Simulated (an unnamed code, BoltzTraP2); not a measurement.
# PbS (Galena): gap and masses at several levels of theory

Which level of theory is worth its cost for the band edges of PbS (Galena)?

Program: the unnamed code. Level of theory: DFT PBE, scalar-relativistic, plane waves, PAW, in the first sound run; inputs show where later runs differ. Results are calculated unless marked as measured.

Report form: the programs' logs are mostly left out.

The database entry behind the starting cell differs from later determinations by our own check (about 0.1 % short), so it need not match the best structure at ambient conditions.

### 1. Set-up

The structure is cubic, space group Fm-3m (No. 225). The conventional cell has a = 5.931 Å, b = 5.931 Å, c = 5.931 Å, α = 90.00°, β = 90.00°, γ = 90.00°. Pb has 6 S at 2.97 Å nearest. Nearest to S lie 6 Pb at 2.97 Å. Farther neighbours and most contacts between anions are not listed.

### 2. Run at the given cell

The cell keeps its given size, so that the results do not carry the functional's error in volume. Symmetry or small forces leave the ions in place.

File input.yaml:

```yaml
crystal:
  lattice:
    - [0.0, 2.96575, 2.96575]
    - [2.96575, 0.0, 2.96575]
    - [2.96575, 2.96575, 0.0]
  atoms:
    - { symbol: Pb, position: [0.0, 0.0, 0.0] }
    - { symbol: S, position: [0.5, 0.5, 0.5] }
kpoints:
  mp_grid: { grid: [10, 10, 10] }
hamiltonian:
  xc: pbe
scf:
  occupations: { method: gaussian, width: 0.02 }
output:
  forces: true
  stress: true
  eigenvalues: true
  populations: true
```

The run is started by

```
$ dft run input.yaml --threads 4 --pin off --max-ram 9216MiB --backend cpu --events-out ev --progress --plain --runs-dir out
```

The job ended after 0.66 s (4 threads of Arm Neoverse V2, shared host; peak memory 0.34 GiB).

Numbers from this step:

| Quantity | Value |
| --- | --- |
| free energy | -12809.5572 eV |
| pressure | 2.237 GPa |
| energy per atom | -6404.7786 eV |
| volume per atom | 26.09 Å³ |
| VBM k | 0, 0, -0.5 |
| CBM k | 0, 0, -0.5 |
| gap on the ground-state mesh | 0.3568 eV |
| direct gap on the ground-state mesh | 0.3568 eV |

At this level the gap is 0.36 eV on the k-mesh of the self-consistent run, which can miss the band edges.

### 3. Curvature at the band edges

Central differences along 13 directions give the curvature at each extremum. Two step lengths are used, which the caption names.

input.yaml, the sections that differ from step 2:

```yaml
scf:
  occupations: { method: gaussian, width: 0.01 }
  n_extra_bands: 8
output:
  eigenvalues: true
  eigenstates:
    kpoints:
      - [0.0, 0.0, -0.5]
      - [0.0, 0.00377611, -0.49622389]
      - [0.00377611, 0.0, -0.49622389]
      - [0.00377611, 0.00377611, -0.5]
      - [0.002670113, 0.002670113, -0.494659774]
      - [-0.002670113, 0.002670113, -0.5]
      - [0.002670113, 0.005340226, -0.497329887]
      - [-0.002670113, 0.0, -0.497329887]
      [... 98 more points cut here ...]
checkpoint:
  read: start.run
  write: ck
  compress: false
  write_wavefunctions: false
  write_every: 100000
# crystal, kpoints, hamiltonian: as in step 2
```

Wall time 1.3 s (4 threads); peak memory 0.33 GiB.

Numbers from this step:

- gap: 0.3568 eV
- least direct gap at the extrema: 0.3568 eV

Principal masses from central differences at 0.008 and 0.03 1/Å; none where several bands meet, where no mass tensor could be fitted or where the gap at the point is too small for a parabola. Band extrema:

```
      band  point  k1  k2    k3  valleys in the zone  degeneracy  E - E_VBM (eV)  direct gap there (eV)  m1 (m_e)  m2 (m_e)  m3 (m_e)  DOS mass of one valley (m_e)  conductivity mass (m_e)  non-parabolicity (1/eV)
conduction      L   0   0  -0.5                    4           1          0.3568                 0.3568     0.117     0.156     0.156                         0.142                     0.14                      1.7
   valence      L   0   0  -0.5                    4           1               0                 0.3568     0.117     0.117     0.134                         0.122                    0.122                      1.7
```

The refined gap is 0.357 eV, within a few meV of the value on the ground-state mesh. Spin–orbit coupling is left out, and with these heavy atoms it can move the edges and change the masses.

### 4. Ground state, LDA

This step: DFT LDA, scalar-relativistic, plane waves, PAW (unnamed code).

input.yaml, the sections that differ from step 3:

```yaml
hamiltonian:
  xc: lda
scf:
  occupations: { method: gaussian, width: 0.01 }
output:
  forces: true
  stress: true
  eigenvalues: true
  populations: true
# crystal, kpoints: as in step 3
# checkpoint: removed
```

Run time: 0.71 s. Hardware: 4 threads; peak memory 0.34 GiB.

This step gave:

| Property | Result |
| --- | --- |
| free energy | -12472.9355 eV |
| pressure | -2.580 GPa |
| energy per atom | -6236.4677 eV |
| gap on the ground-state mesh | 0.2295 eV |
| direct gap on the ground-state mesh | 0.2295 eV |

Against step 2 (now LDA and smearing width 0.01 eV), the gap on the ground-state mesh goes from 0.357 to 0.229 eV.

### 5. Curvature at the band edges, LDA

Against step 3, at the same geometry, the functional changes.

input.yaml, the sections that differ from step 4:

```yaml
scf:
  occupations: { method: gaussian, width: 0.01 }
  n_extra_bands: 8
output:
  eigenvalues: true
  eigenstates:
    kpoints:
      - [0.0, 0.0, -0.5]
      - [0.0, 0.00377611, -0.49622389]
      - [0.00377611, 0.0, -0.49622389]
      - [0.00377611, 0.00377611, -0.5]
      - [0.002670113, 0.002670113, -0.494659774]
      - [-0.002670113, 0.002670113, -0.5]
      - [0.002670113, 0.005340226, -0.497329887]
      - [-0.002670113, 0.0, -0.497329887]
      [... 98 more points cut here ...]
checkpoint:
  read: start.run
  write: ck
  compress: false
  write_wavefunctions: false
  write_every: 100000
# crystal, kpoints, hamiltonian: as in step 4
```

Total energies of two functionals don't compare.

Run time: 1.3 s. Hardware: 4 threads; peak memory 0.33 GiB.

This step gave:

```yaml
gap: 0.2294 eV
gap_on_the_ground_state_mesh: 0.2294 eV
direct_gap_on_the_ground_state_mesh: 0.2294 eV
least_direct_gap_at_the_extrema: 0.2294 eV
```

Principal masses from central differences at 0.008 and 0.03 1/Å; none where several bands meet, where no mass tensor could be fitted or where the gap at the point is too small for a parabola. Band extrema:

```
      band  point  k1  k2    k3  valleys in the zone  degeneracy  E - E_VBM (eV)  direct gap there (eV)  m1 (m_e)  m2 (m_e)  m3 (m_e)  DOS mass of one valley (m_e)  conductivity mass (m_e)  non-parabolicity (1/eV)
conduction      L   0   0  -0.5                    4           1          0.2294                 0.2294    0.0827     0.144     0.144                          0.12                    0.116                      2.6
   valence      L   0   0  -0.5                    4           1               0                 0.2294    0.0911     0.111     0.111                         0.104                    0.104                      2.5
```

The gap goes from 0.36 eV at the first level to 0.23 eV.

### 6. Self-consistent run, PBEsol

The same cell under PBEsol, so that only the level of theory changes.

This step: DFT PBEsol, scalar-relativistic, plane waves, PAW (unnamed code).

input.yaml, the sections that differ from step 5:

```yaml
hamiltonian:
  xc: pbesol
scf:
  occupations: { method: gaussian, width: 0.01 }
output:
  forces: true
  stress: true
  eigenvalues: true
  populations: true
# crystal, kpoints: as in step 5
# checkpoint: removed
```

Elapsed: 0.76 s, on 4 threads; peak memory 0.35 GiB; 2.3 s of CPU time.

Numbers from this step:

- free energy: -12640.9232 eV
- pressure: -0.8394 GPa
- energy per atom: -6320.4616 eV
- gap on the ground-state mesh: 0.2481 eV
- direct gap on the ground-state mesh: 0.2481 eV

Against step 4 (now PBEsol), the gap on the ground-state mesh goes from 0.229 to 0.248 eV and the pressure goes from -2.58 GPa to -0.839 GPa.

### 7. Effective masses, PBEsol

Against step 5, at the same geometry, the functional changes.

input.yaml, the sections that differ from step 6:

```yaml
scf:
  occupations: { method: gaussian, width: 0.01 }
  n_extra_bands: 8
output:
  eigenvalues: true
  eigenstates:
    kpoints:
      - [0.0, 0.0, -0.5]
      - [0.0, 0.00377611, -0.49622389]
      - [0.00377611, 0.0, -0.49622389]
      - [0.00377611, 0.00377611, -0.5]
      - [0.002670113, 0.002670113, -0.494659774]
      - [-0.002670113, 0.002670113, -0.5]
      - [0.002670113, 0.005340226, -0.497329887]
      - [-0.002670113, 0.0, -0.497329887]
      [... 98 more points cut here ...]
checkpoint:
  read: start.run
  write: ck
  compress: false
  write_wavefunctions: false
  write_every: 100000
# crystal, kpoints, hamiltonian: as in step 6
```

It took 1.4 s on 4 threads; peak memory 0.33 GiB; 4.7 s of CPU time.

This step gave:

```
gap                                 : 0.2482 eV
gap on the ground-state mesh        : 0.2482 eV
direct gap on the ground-state mesh : 0.2482 eV
least direct gap at the extrema     : 0.2482 eV
```

Principal masses from central differences at 0.008 and 0.03 1/Å; none where several bands meet, where no mass tensor could be fitted or where the gap at the point is too small for a parabola. Band extrema:

```
      band  point  k1  k2    k3  valleys in the zone  degeneracy  E - E_VBM (eV)  direct gap there (eV)  m1 (m_e)  m2 (m_e)  m3 (m_e)  DOS mass of one valley (m_e)  conductivity mass (m_e)  non-parabolicity (1/eV)
conduction      L   0   0  -0.5                    4           1          0.2482                 0.2482    0.0874     0.148     0.148                         0.124                     0.12                      2.4
   valence      L   0   0  -0.5                    4           1               0                 0.2482    0.0967     0.112     0.112                         0.107                    0.107                      2.3
```

The gap goes from 0.36 eV at the first level to 0.25 eV.

### 8. Self-consistent run, r2SCAN

The same cell under r2SCAN, with the cutoff that its files recommend.

This step: DFT r2SCAN, scalar-relativistic, plane waves, PAW (unnamed code).

input.yaml, the sections that differ from step 7:

```yaml
hamiltonian:
  xc: r2scan
scf:
  occupations: { method: gaussian, width: 0.01 }
output:
  forces: true
  stress: true
  eigenvalues: true
  populations: true
  write_density: true
  write_potential: true
  elf: true
  volumetric_format: npy
# crystal, kpoints: as in step 7
# checkpoint: removed
```

It took 1.8 s on 4 threads; peak memory 0.5 GiB.

This step gave:

* free energy: -12827.9976 eV
* pressure: 1.314 GPa
* energy per atom: -6413.9988 eV
* gap on the ground-state mesh: 0.6103 eV
* direct gap on the ground-state mesh: 0.6103 eV

Between step 4 and this run (r2SCAN and cutoff 500 eV) the value for the gap on the ground-state mesh moves from 0.229 eV to 0.610 eV.

### 9. Curvature at the band edges, r2SCAN

The geometry of step 7 again, with the functional and the cutoff changed.

input.yaml, the sections that differ from step 8:

```yaml
scf:
  occupations: { method: gaussian, width: 0.01 }
  n_extra_bands: 8
output:
  eigenvalues: true
  eigenstates:
    kpoints:
      - [0.0, 0.0, -0.5]
      - [0.0, 0.00377611, -0.49622389]
      - [0.00377611, 0.0, -0.49622389]
      - [0.00377611, 0.00377611, -0.5]
      - [0.002670113, 0.002670113, -0.494659774]
      - [-0.002670113, 0.002670113, -0.5]
      - [0.002670113, 0.005340226, -0.497329887]
      - [-0.002670113, 0.0, -0.497329887]
      [... 98 more points cut here ...]
checkpoint:
  read: start.run
  write: ck
  compress: false
  write_wavefunctions: false
  write_every: 100000
# crystal, kpoints, hamiltonian: as in step 8
```

The cutoff isn't typed and follows the default for these files.

Elapsed: 2.6 s, on 4 threads; peak memory 0.45 GiB.

This step gave:

| Property | Result |
| --- | --- |
| gap | 0.6102 eV |
| gap on the ground-state mesh | 0.6102 eV |
| direct gap on the ground-state mesh | 0.6102 eV |
| least direct gap at the extrema | 0.6102 eV |

Principal masses from central differences at 0.008 and 0.03 1/Å; none where several bands meet, where no mass tensor could be fitted or where the gap at the point is too small for a parabola. Band extrema:

```csv
band,point,k1,k2,k3,valleys in the zone,degeneracy,E - E_VBM (eV),direct gap there (eV),m1 (m_e),m2 (m_e),m3 (m_e),DOS mass of one valley (m_e),conductivity mass (m_e),non-parabolicity (1/eV)
conduction,L,0,0,-0.5,4,1,0.6102,0.6102,0.166,0.166,0.167,0.166,0.166,-
valence,L,0,0,-0.5,4,1,0,0.6102,0.118,0.118,0.202,0.141,0.137,1.2
```

The gap goes from 0.36 eV at the first level to 0.61 eV.

### 10. Ground state, PBE with spin–orbit coupling

This step: DFT PBE, spin-orbit coupling, plane waves, PAW (unnamed code).

input.yaml, the sections that differ from step 9:

```yaml
hamiltonian:
  xc: pbe
  pseudopotentials: { kind: paw_fr }
scf:
  occupations: { method: gaussian, width: 0.01 }
output:
  forces: true
  stress: true
  eigenvalues: true
  populations: true
magnetization:
  noncollinear: true
  spin_orbit: true
# crystal, kpoints: as in step 9
# checkpoint: removed
```

It took 3.5 s on 4 threads; peak memory 0.55 GiB; 13 s of CPU time.

Numbers from this step:

| Property | Result |
| --- | --- |
| free energy | -12848.0350 eV |
| pressure | 1.788 GPa |
| energy per atom | -6424.0175 eV |
| gap on the ground-state mesh | 0.08959 eV |
| direct gap on the ground-state mesh | 0.08959 eV |

For the gap on the ground-state mesh, step 4 gave 0.229 eV; this run, with PBE spin-orbit, gives 0.0896 eV.

### 11. Curvature at the band edges, PBE with spin–orbit coupling

input.yaml, the sections that differ from step 10:

```yaml
scf:
  occupations: { method: gaussian, width: 0.01 }
  n_extra_bands: 16
output:
  eigenvalues: true
  eigenstates:
    kpoints:
      - [0.0, 0.0, -0.5]
      - [0.0, 0.00377611, -0.49622389]
      - [0.00377611, 0.0, -0.49622389]
      - [0.00377611, 0.00377611, -0.5]
      - [0.002670113, 0.002670113, -0.494659774]
      - [-0.002670113, 0.002670113, -0.5]
      - [0.002670113, 0.005340226, -0.497329887]
      - [-0.002670113, 0.0, -0.497329887]
      [... 98 more points cut here ...]
checkpoint:
  read: start.run
  write: ck
  compress: false
  write_wavefunctions: false
  write_every: 100000
# crystal, kpoints, hamiltonian, magnetization: as in step 10
```

Run time: 11 s. Hardware: 4 threads; peak memory 0.54 GiB; 42 s of CPU time.

Numbers from this step:

| Property | Result |
| --- | --- |
| gap | 0.0896 eV |
| least direct gap at the extrema | 0.0896 eV |

(Part 1 of 2 ends here.)

[Launcher and loader lines and one remark on files are left out of these logs.]

[Logs are printed without paths, hosts, clocks, repeated set-up lines and the standing remarks that a program may print on its own settings, such as how far it seeks lower states.]

[Hosts, paths, dates, database ids (printed as entryN), source tags and the programs' standing remarks are cut or masked in the printed files.]
